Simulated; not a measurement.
# Zn_i (6-fold void) (−1) in a 72-atom cell of ZnO (P6_3mc), part 2 of 2

Aim: the structure, spin and electronic states of Zn_i (6-fold void) in ZnO (P6_3mc) with charge −1. The model is a cell of 72 host atoms with 1 Zn put in.

Plane-wave PAW DFT, r2SCAN and PBEsol; relaxation and single points of a defect supercell at fixed charge in a uniform background.

So far: The structure; Relaxing the atoms, r2SCAN.

### Step 3. Levels and charges at this geometry

Level of this step: plane-wave PAW DFT, r2SCAN; single point of a charged defect supercell on the structure relaxed with r2SCAN; PAW set soft_1.

The relaxed structure is kept and the sampling changed to a 2×2×2 shifted mesh. This run also reports how far each state near the gap is spread, and the spin density at the nuclei.

The sampling is now a 2×2×2 shifted mesh.

File qm1_M1.point/input.yaml:

```yaml
crystal:
  checkpoint: "../qm1_M1.relax.run"
  host: checkpoint
total_charge: -1
basis:
  ecutwfc: 500
  xc_grid: 2
hamiltonian:
  xc: r2scan
  pseudopotentials: { kind: paw, paw: { folder: soft_1 } }
kpoints:
  mp_grid: { grid: [2, 2, 2], shift: [0.5, 0.5, 0.5] }
magnetization:
  spin_polarized: true
  initial_magnetization: 1
  spin_locking: { lock_magnetization: hard }
scf:
  occupations: { method: fermi_dirac, width: 0.01 }
  max_iter: 80
output:
  forces: true
  eigenvalues: true
  charged_corrections:
    epsilon: [5.3, 5.3, 5.34]
    static_epsilon: [10.07, 10.07, 10.93]
    defect_position: [0.719085, 0.771503, 0.345078]
  eigenstates: { localisation: true }
  populations: true
  efg: {}
  band_densities: [{ bands: [v1, v1] }, { bands: [c1, c1] }]
  write_density: true
  write_potential: true
  volumetric_format: npy
checkpoint:
  read: "../qm1_M1.relax.run"
  write: "../qm1_M1.point.run"
  compress: false
  write_wavefunctions: false
  write_every: 100000
```

Command:

```console
> dft run input.yaml --threads 4 --pin off --max-ram 15073MiB --backend cpu --events-out ev --progress --plain --runs-dir out
```

Numbers of over 12 decimals in the logs are rounded to 6 here.

Output:

```text
[...]
crystal.checkpoint: the structure is that of <dir>, a `relax` run, at its step 13: its result, under r2scan at a charge of -1 e; 73 atoms read, 0 with a starting moment; crystal.structure_sha256 for this input is
[...]
Crystal: 73 atoms, lattice volume = 850.248 Å³
Basis set: ecut = 500 eV, 21561 PW (Γ), exchange–correlation on 144×144×160 points (8 copies of the dense FFT grid, shifted against one another)
Bands: 404, of which v1, the nominal top of the filled ones, is band 331 counted from 1 (330 counted from 0)
Symmetry: 1 space group operations
[...]
k-points: 4 of 8 (time reversal used)
[...]
Stability of the state it starts from, as read at its close in the collinear treatment: not read, because the mixer in use, unlike msr1, does not test its closes by its own steps (another_mixer); its run was given moments
Starting moments: Σ|m| = 1 μB on 73 of 73 sites; this step starts from the density that it was given
[...]
SCF iter  12: F=-143529.753466 eV  HF=-143529.753466 eV  |F-HF|=1.07e-8  |Δ(HF+E_count)|=   5.13e-8  Δρ=9.35e-7 (↑8.78e-7 ↓9.35e-7)  dr2=2.04e-8  dr2_τ=1.13e-10  dr2_m=4.71e-10  M=1.000 μB ∫|m|=1.055 μB  ethr=1.17e-11  ⟨swp⟩=8.6  Hψ=19308  notcnv=0
SCF 1 converged in 12 iterations: F = -143529.753466 eV  dr2 = 2.04e-8
[...]
this state was not tested for a lower state beside it, because the mixer in use, unlike msr1, does not test its closes by its own steps (another_mixer; see scf.mixing.algorithm and scf.lower_state_search)
SCF converged after 12 iterations
Magnetization: 1.0000 μB (331.0000 up, 330.0000 down)
Absolute magnetization: 1.0698 μB (∫|ρ↑−ρ↓|, with the PAW one-centre terms)
[...]
Per-site moments (μB) at R_I (Å): [(0.00179669, 0.807133), (0.00195459, 0.807843), (0.00697467, 0.808000), [... 70 left out ...]
Free energy (F): -143529.753466 eV
[...]
Internal energy: -143529.753466 eV  (E = F + TS)
E sigma→0 (E₀):  -143529.753466 eV
Fermi energy:    9.787478 (↑ 10.193126, ↓ 9.285828) eV
[...]
--- Forces (eV/Å), atoms counted from 1 ---
  atom   1  Zn     0.01409147    -0.01007635    -0.00415355
  atom   2  Zn     0.00084377    -0.02462352    -0.02552411
  [... 30 atoms left out ...]
  atom  33  Zn     0.04018144    -0.06132555    -0.01726737
  [... 1 atom left out ...]
  atom  35  O     -0.06119213     0.10727865    -0.11010114
  [... 5 atoms left out ...]
  atom  41  Zn    -0.05124231     0.04291644    -0.11989277
  [... 1 atom left out ...]
  atom  43  O      0.08945398    -0.01303016    -0.08599380
  [... 16 atoms left out ...]
  atom  60  O     -0.06223191     0.03710986     0.04792856
  [... 4 atoms left out ...]
  atom  65  Zn     0.06835825     0.00113018    -0.04966588
  [... 1 atom left out ...]
  atom  67  O     -0.12004657     0.03411859    -0.07442026
  atom  68  O     -0.01422197    -0.06718014     0.14878879
  [... 1 atom left out ...]
  atom  70  Zn    -0.00116190     0.01071857     0.05124273
  [... 2 atoms left out ...]
  atom  73  Zn     0.02859408    -0.03380816     0.09550360
  max |Σ_I F_I| component: 1.94e-2 eV/Å
--- PAW observables at the nuclei: V_zz in 10²¹ V/m², potentials from the cell's mean, atoms counted from 1 ---
  [... 64 lines on atoms farther from the defect left out ...]
  atom  33  Zn V_zz =    +4.618872   η = 0.0445   by run symmetry: allowed
            electrostatic potential = -3945.780423 V   contact ρ = 169867.823177 e/Å³   contact ρ_s (e/Å³): all electrons +0.098006, valence +0.100198
  [... 2 lines on atoms farther from the defect left out ...]
  atom  35  O  V_zz =    +1.669736   η = 0.9435   by run symmetry: allowed
[...]
atom  41  Zn V_zz =    +8.351537   η = 0.3219   by run symmetry: allowed
[...]
atom  43  O  V_zz =    -4.342673   η = 0.2510   by run symmetry: allowed
[...]
atom  60  O  V_zz =    -0.497027   η = 0.2553   by run symmetry: allowed
[...]
atom  65  Zn V_zz =    +4.482308   η = 0.0490   by run symmetry: allowed
[...]
atom  67  O  V_zz =    +1.636365   η = 0.9216   by run symmetry: allowed
[...]
atom  68  O  V_zz =    -3.255900   η = 0.5245   by run symmetry: allowed
[...]
atom  70  Zn V_zz =    -6.996470   η = 0.6170   by run symmetry: allowed
[...]
atom  73  Zn V_zz =    -8.091069   η = 0.5067   by run symmetry: allowed
[...]
F Makov-Payne    = n/a  (the rows are of the electrons' constant alone; dft place-levels tells what screens the charge)
[...]
--- Band table (eV; the first three rows and the last of 8) ---
[...]
[... further k-points left out ...]
--- Löwdin populations: 73 sites ---
  site symbol       q [e]    m [muB]
     0     Zn     10.5409     0.0163
     1     Zn     10.5372     0.0142
  [... 30 atoms left out ...]
    32     Zn     10.5885     0.0046
  [... 1 atom left out ...]
    34      O      7.3221     0.0170
  [... 5 atoms left out ...]
    40     Zn     10.7780     0.0285
  [... 1 atom left out ...]
    42      O      7.3335     0.0311
  [... 16 atoms left out ...]
    59      O      7.3265     0.0124
  [... 4 atoms left out ...]
    64     Zn     10.5888     0.0046
  [... 1 atom left out ...]
    66      O      7.3217     0.0172
    67      O      7.3217     0.0316
  [... 1 atom left out ...]
    69     Zn     10.5783     0.0143
  [... 2 atoms left out ...]
    72     Zn     11.1738     0.0795
  spilling = 0.009517 (of n_electrons = 661.000000)
--- Band densities, each state counted as filled ---
  window                                       electrons  max residual (eV)  cut levels
  bands: [v1, v1]                    1.000000 + 1.000000             2.8e-4           0
  bands: [c1, c1]                    1.000000 + 1.000000             2.0e-4           0
```

Run time: 8.9 min. Hardware: 4 threads of Arm Neoverse V2, shared host; peak memory 8.4 GiB.

Reading the cycles: dr2 is the Hartree energy of the density residual (eV), the measure of convergence; HF is the Harris–Foulkes estimate of the energy, which meets the free energy F at convergence.

Under r2SCAN at a 2×2×2 shifted mesh the largest force component on this structure is 0.15 eV/Å, so it isn't at rest in these settings.

From eigenstates.tsv, first k-point; energies on the run's zero. The participation number counts the atoms that a state is spread over, of 73; bands count from 0.

```csv
spin,band,energy (eV),occupation,participation,largest share on,share
down,324,6.752,1.00,52.1,O48,0.05
down,325,6.776,1.00,52.9,O52,0.04
down,326,6.804,1.00,49.3,O47,0.04
down,327,6.896,1.00,57.2,O15,0.04
down,328,7.000,1.00,51.4,O63,0.03
down,329,8.880,1.00,12.8,Zn73,0.20
down,330,9.952,0.00,64.5,Zn73,0.04
down,331,10.548,0.00,57.5,Zn41,0.03
down,332,10.783,0.00,59.4,Zn38,0.05
down,333,11.162,0.00,56.6,Zn70,0.04
down,334,11.473,0.00,57.0,Zn41,0.03
up,325,6.761,1.00,52.4,O52,0.04
up,326,6.787,1.00,49.3,O47,0.04
up,327,6.880,1.00,56.9,O15,0.04
up,328,6.986,1.00,51.1,O63,0.03
up,329,8.696,1.00,11.6,Zn73,0.21
up,330,9.887,1.00,66.1,Zn73,0.03
up,331,10.506,0.00,57.3,Zn41,0.03
up,332,10.744,0.00,59.1,Zn38,0.05
up,333,11.103,0.00,56.9,Zn70,0.04
up,334,11.431,0.00,56.5,Zn41,0.03
up,335,11.639,0.00,50.5,Zn73,0.05
```

Valence electrons by atom (Löwdin), nearest atoms first, with the excess over far atoms of the same element, which can also hold differences between inequivalent host sites (the log counts sites from 0):

```csv
atom,distance from the centre (Å),electrons,excess
Zn73,0.84,11.174,0.636
O67,1.89,7.322,-0.005
Zn65,1.92,10.589,0.051
Zn41,2.19,10.778,0.240
O68,2.21,7.322,-0.005
Zn70,2.29,10.578,0.041
O43,2.40,7.334,0.007
O35,2.89,7.322,-0.005
```

The atoms' spheres hold 0.46 of the 1 μB, none over 0.04 μB.

Contact couplings A = (2/3) μ0 ge μB gN μN ρs / (2S h), for each element's most abundant magnetic isotope:

```csv
atom,isotope,distance from the centre (Å),contact spin density (e/Å³),A (MHz)
Zn73,67Zn,0.84,4.37,181.6
O8,17O,5.43,0.604,-54.2
O56,17O,5.47,0.528,-47.4
O16,17O,6.27,0.527,-47.3
O3,17O,4.44,0.520,-46.7
O7,17O,6.04,0.504,-45.3
O51,17O,3.03,0.487,-43.7
O11,17O,4.36,0.477,-42.9
Zn5,67Zn,6.04,1.00,41.6
Zn41,67Zn,2.19,0.987,41.0
```

Spin density in the ac plane at fractional y = 0.772, through the centre, with atoms of Zn and O within 0.45 Å of it.

Values in units of 1e-2 e/Å³, 13 rows by 16 columns, each cell a mean:
```
 0.0  0.0  0.1  1.0  0.2  0.0  0.1  0.1  0.7  0.4  0.0  0.1  0.0  0.1  0.9  0.2
 0.0  0.1  0.0  0.2  0.1  0.1  0.1  0.0  0.3  0.3  0.0  0.1  0.1  0.0  0.3  0.1
 0.1  0.1  0.1  0.0  0.0  0.1  0.1  0.1  0.1  0.1  0.1  0.1  0.1  0.0  0.0  0.1
 0.1  0.1  0.1 -0.1  0.0  0.0  0.0  0.0  0.2  0.2  0.0  0.0  0.1  0.0  0.0  0.1
 0.0  0.1  0.1  0.2  0.1  0.1  0.0  0.0  0.1  0.1  0.0  0.0  0.1  0.1  0.1  0.1
 0.1  0.1  0.1  0.1  0.1  0.1  0.1  0.0  2.0  2.4  0.1  0.0  0.1  0.0  0.0  0.0
 0.1  0.1  0.0  0.6  0.2  0.0  0.0  0.0  1.7  3.3  0.2  0.0  0.0  0.2  1.9  0.3
 0.0  0.0  0.1  0.8  0.1  0.0  0.0  0.0  0.1  0.3  0.3  0.2  0.1  0.6  1.5  0.2
 0.1  0.1  0.1  0.0  0.0  0.0  0.0  0.2  0.9  2.1  2.2  1.5  0.5  0.0  0.0  0.0
 0.1  0.1  0.1  0.0  0.0  0.0  0.0  0.2  0.8  1.3  1.9  1.1  0.2  0.1  0.5  0.1
 0.0  0.0  0.1  0.0  0.0  0.0  0.0  0.0  0.6  0.9  0.1  0.0 -0.1  0.0  0.1  0.1
 0.1  0.1  0.1  0.1  0.1  0.0  0.0  0.1  0.1  0.0  0.0  0.0  0.0  0.0  0.0  0.1
 0.1  0.1  0.0  0.0  0.0  0.1  0.1  0.1  0.0  0.0  0.0  0.0  0.0  0.0  0.0  0.0
```
Columns run along a (9.7 Å), rows up along c (10.4 Å). Atoms in or near the plane, at fractional coordinates: Zn at (0.23, 0.25), O at (0.23, 0.44), Zn at (0.22, 0.75), O at (0.22, 0.94), Zn at (0.56, 0.20), O at (0.56, 0.52), Zn at (0.56, 0.74), O at (0.56, 0.94), Zn at (0.89, 0.24), O at (0.88, 0.44), Zn at (0.90, 0.75), O at (0.89, 0.94).

Valence density in the ac plane at fractional y = 0.772, through the centre, with atoms of Zn and O within 0.45 Å of it. It is the smooth field of the valence electrons, not physical close to the nuclei.

Ten steps, logarithmic in the rise over the least value, from '0' (0 e/Å³) to '9' (29 e/Å³), each cell a mean:
```
111135642111135642111135652
100146652100146652100136653
000124431000124531000024432
000012210000012210000012221
000125531000013421000024541
100149962100148952100138973
111137852111148952111126862
111112321111124421000012321
000000000000001110000000000
000000000000012321000000000
000000000000135652100000000
111112321111136653100123321
111135642110124442111146642
000136652100001112221246642
000024431000000013331124421
000012211000000012321111110
000024531000001111111124421
000138972100013431100148951
111137862111137962100148852
111112321111137962111123321
000000000011113421000000000
000000000000000100000000000
000000000000000000000000000
111112321111112211000012321
```
Columns run along a (9.7 Å), rows up along c (10.4 Å). Atoms in or near the plane, at fractional coordinates: Zn at (0.23, 0.25), O at (0.23, 0.44), Zn at (0.22, 0.75), O at (0.22, 0.94), Zn at (0.56, 0.20), O at (0.56, 0.52), Zn at (0.56, 0.74), O at (0.56, 0.94), Zn at (0.89, 0.24), O at (0.88, 0.44), Zn at (0.90, 0.75), O at (0.89, 0.94).

Electrostatic potential energy in the ac plane at fractional y = 0.772, through the centre, with atoms of Zn and O within 0.45 Å of it. With pseudopotentials it is smooth inside the atoms' cores, unlike the true potential.

Ten even steps from '_' (-51 eV) to '@' (12 eV), each cell a mean:
```
@@@@@@@@##----**@@@@%%@@@@##==--**@@@@@@@@@@%%==--==%%
@@@@@@@@**::::++@@@@@@@@@@**--::==@@@@@@@@@@##--::==%%
@@@@@@@@%%**++%%@@@@@@@@@@%%**++##@@@@@@@@@@@@**++##@@
@@@@@@@@@@%%%%%%@@@@@@@@@@@@@@%%@@@@@@@@@@@@@@%%##%%@@
@@@@@@%%**::::++%%@@@@@@@@##====**%%@@@@@@@@##--::--##
@@@@@@##--____..**@@@@@@%%--____..**@@@@@@@@==______++
@@@@@@%%==____--##@@@@@@%%--____..**@@@@@@@@++..__..**
@@@@@@@@%%++++##@@@@@@@@@@##==--++%%@@@@@@@@%%**++**%%
@@@@@@@@@@@@@@@@@@@@@@@@@@@@@@%%@@@@@@@@@@@@@@@@@@@@@@
@@@@@@@@@@@@@@@@@@@@@@@@@@@@@@%%@@@@@@@@@@@@@@@@@@@@@@
@@@@@@@@@@@@@@@@@@@@@@@@@@%%==--==%%@@@@@@@@@@@@@@@@@@
@@%%%%@@@@%%%%@@@@@@%%%%@@##--::--%%@@@@@@@@@@####@@@@
@@%%@@@@%%==--++%%@@@@@@@@@@##++##%%%%@@@@@@**----++@@
@@@@@@@@##--::==%%@@@@@@@@@@@@@@%%##**##%%@@++::::++@@
@@@@@@@@@@**++##@@@@@@@@@@@@@@@@%%==--==%%@@%%****%%@@
@@@@@@@@@@%%%%%%@@@@@@@@@@@@@@@@%%**++**%%@@@@%%%%@@@@
@@@@@@@@**--::==%%@@@@@@@@@@@@%%%%%%%%%%@@@@**====**%%
@@@@@@%%==____..**@@@@@@@@##==--++%%@@@@@@%%--____::##
@@@@@@%%==____::**@@@@@@%%==____..**@@@@@@%%--____::##
@@@@@@@@%%++++**%%@@@@@@%%==____..**@@@@@@@@##====**@@
@@@@@@@@@@@@@@@@@@@@@@@@@@##==--++%%@@@@@@@@@@@@@@@@@@
@@@@@@@@@@@@@@@@@@@@@@@@@@@@%%%%@@@@@@@@@@@@@@@@@@@@@@
@@@@@@@@@@@@@@@@@@@@@@@@@@@@@@@@@@@@@@@@@@@@@@@@@@@@@@
@@%%%%@@@@%%%%@@@@@@%%@@@@@@@@%%@@@@@@@@@@@@@@@@%%@@@@
```
Columns run along a (9.7 Å; values clipped at the 3rd and 97th percentile), rows up along c (10.4 Å). Atoms in or near the plane, at fractional coordinates: Zn at (0.23, 0.25), O at (0.23, 0.44), Zn at (0.22, 0.75), O at (0.22, 0.94), Zn at (0.56, 0.20), O at (0.56, 0.52), Zn at (0.56, 0.74), O at (0.56, 0.94), Zn at (0.89, 0.24), O at (0.88, 0.44), Zn at (0.90, 0.75), O at (0.89, 0.94).

### Step 4. Single point, PBEsol

PBEsol on the same structure is run to see how far the result rests on the functional, though not on the errors that semilocal functionals share; the sampling changes too, to one point at (¼, ¼, ¼), so differences hold both changes.

The sampling is now one point at (¼, ¼, ¼).

File qm1_M1.pbesol/input.yaml:

```yaml
crystal:
  checkpoint: "../qm1_M1.relax.run"
  host: checkpoint
total_charge: -1
basis:
  ecutwfc: 420
  xc_grid: 2
hamiltonian:
  xc: pbesol
  pseudopotentials: { kind: paw, paw: { folder: soft_1 }, xc_functional: pbe }
kpoints:
  mp_grid: { grid: [1, 1, 1], shift: [0.25, 0.25, 0.25] }
magnetization:
  spin_polarized: true
  initial_magnetization: 1
  spin_locking: { lock_magnetization: hard }
scf:
  occupations: { method: fermi_dirac, width: 0.01 }
  max_iter: 80
output:
  forces: true
  eigenvalues: true
  charged_corrections:
    epsilon: [5.3, 5.3, 5.34]
    static_epsilon: [10.07, 10.07, 10.93]
    defect_position: [0.719085, 0.771503, 0.345078]
checkpoint:
  write: "../qm1_M1.pbesol.run"
  compress: false
  write_wavefunctions: false
  write_every: 100000
```

Output:

```text
[...]
Crystal: 73 atoms, lattice volume = 850.248 Å³
Basis set: ecut = 420 eV, 16571 PW (Γ), exchange–correlation on 144×144×144 points (8 copies of the dense FFT grid, shifted against one another)
Bands: 404, of which v1, the nominal top of the filled ones, is band 331 counted from 1 (330 counted from 0)
Symmetry: 1 space group operations
[...]
k-points: 1
[...]
Starting moments: Σ|m| = 1 μB on 73 of 73 sites
[...]
SCF iter   1: F=—  HF=-141600.104212 eV  |F-HF|=—  |Δ(HF+E_count)|=         —  Δρ=5.28e-2 (↑5.05e-2 ↓5.28e-2)  dr2=5.40e1  dr2_m=1.66e-2  M=1.000 μB ∫|m|=1.001 μB  β_m=0.30  ethr=3.10e-3  ⟨swp⟩=6.0  Hψ=3624  notcnv=0  defer=20
[...]
--- Forces (eV/Å), atoms counted from 1 ---
  atom   1  Zn     0.00114833     0.00144097     0.00769899
  atom   2  Zn     0.01499804    -0.00657708    -0.00474404
  [... 30 atoms left out ...]
  atom  33  Zn     0.03402767    -0.03081193     0.03319435
  [... 1 atom left out ...]
  atom  35  O      0.00844131    -0.02274794    -0.04358871
  [... 5 atoms left out ...]
  atom  41  Zn    -0.06738950     0.03675938    -0.12898902
  [... 1 atom left out ...]
  atom  43  O     -0.06823002     0.03772440    -0.05778686
  [... 16 atoms left out ...]
  atom  60  O     -0.04160677     0.02519440     0.01651363
  [... 4 atoms left out ...]
  atom  65  Zn     0.04285606    -0.01635045     0.03212080
  [... 1 atom left out ...]
  atom  67  O      0.02093404     0.00331390    -0.04602620
  atom  68  O     -0.07306899    -0.10711574     0.12819397
  [... 1 atom left out ...]
  atom  70  Zn     0.03604598     0.00819826    -0.00465266
  [... 2 atoms left out ...]
  atom  73  Zn     0.11100299    -0.06331907    -0.02788189
  max |Σ_I F_I| component: 6.29e-5 eV/Å
[...]
--- Band table (eV) ---
[...]
[key lines of the parts left out:]
SCF converged after 14 iterations
Magnetization: 1.0000 μB (331.0000 up, 330.0000 down)
Free energy (F): -141584.981372 eV
Fermi energy:    9.681175 (↑ 9.939533, ↓ 9.274197) eV
```

It took 70 s on 4 threads; peak memory 3.4 GiB.

Under PBEsol at one point at (¼, ¼, ¼) the largest force component on this structure is 0.13 eV/Å, so it isn't at rest in these settings. Filled and empty levels lie 0.05 eV apart, against 0.07 eV under r2SCAN at the same k-points.

The atoms' spheres hold 0.45 of the 1 μB, none over 0.03 μB.

From the caveats of place-levels on the r2SCAN run of this state at a 2×2×2 shifted mesh, each cut to its opening words:

- charge −1 (1 μB): it parts from the run at its places by a charge that spreads by about 4.1 Å along one vector (1.5 Å or more is wide), by its potential at epsilon [5.3, 5.3, [...]
- charge −1 (1 μB): a band-filling correction moves a carrier to the host's band edge, which changes its energy by -1.534 eV
- charge −1 (1 μB): its moments are held at its close (magnetization.spin_locking), by a field of 0.103 eV a Bohr magneton, and its energy and levels are of the state that this [...]
- charge −1 (1 μB): flagged: stability check not made

### Step 5. Outcome

| Item | Value |
| --- | --- |
| charge | −1 |
| total moment | 1.00 μB, locked in the input |
| energy gained in the first finished relaxation of this state as set up | 6.28 eV, from the start as set up |
| largest displacement from the places given at the start (r2SCAN) | 0.86 Å |
| neighbours of Zn73 (r2SCAN) | O 1.96, O 2.22, O 2.22, Zn 2.30, Zn 2.49, Zn 2.49 Å |
| states at the filling edge | highest filled above lowest empty |

What this shows: At charge −1 the cell relaxes by 6.28 eV from its start (a figure that depends in part on that start) in its first finished relaxation; after the last one (r2SCAN) atoms stand up to 0.86 Å from the places given at the start. place-levels (r2SCAN) holds charge −1 at 1 μB, and puts (0/−1) at 2.20 eV (with band filling) above the valence top, with a gap of 1.23 eV. The energy fell by 6.279 eV from the randomly displaced start; against the sites as typed, O43 ends farthest off, by 0.86 Å, once the mean shift is taken out. Zn73 ends 0.84 Å from where it was put, so the defect's name tells the start alone. Under r2SCAN at a 2×2×2 shifted mesh the largest force component on this structure is 0.15 eV/Å, so it isn't at rest in these settings. Against a neutral run at the same places, place-levels reads the difference in charge as wide (4.06 Å where it is widest against the cell, wide from 1.46 Å); the carrier so read can be that of either run. Under r2SCAN at a 2×2×2 shifted mesh, the highest filled level lies above the lowest empty one, over k-points or spin channels, under a smearing of 0.01 eV. Under r2SCAN at a 2×2×2 shifted mesh, the place-levels run that reads this state adds a band-filling term of -1.53 eV, which it does where it finds carriers beyond a band edge of the host. Under r2SCAN the spin or a carrier reads as spread out; as far as it is, those hyperfine couplings shrink as the cell grows and aren't those of a centre alone. What this leaves open: r2SCAN makes the gap too small and tends to spread out bound carriers; force components of up to 0.15 eV/Å remain in a run at the final settings.

[Logs are printed without paths, hosts, clocks, repeated set-up lines and the standing remarks that a program may print on its own settings, such as how far it seeks lower states.]

[Hosts, paths, dates, database ids (printed as entryN), source tags and the programs' standing remarks are cut or masked in the printed files.]

[A defect's name tells the site on which it was built; relaxed atoms can leave that site.]

[For some hosts the program warned that the k-mesh of the response run may be too coarse for force constants and the static dielectric constant; such warnings are not shown here.]
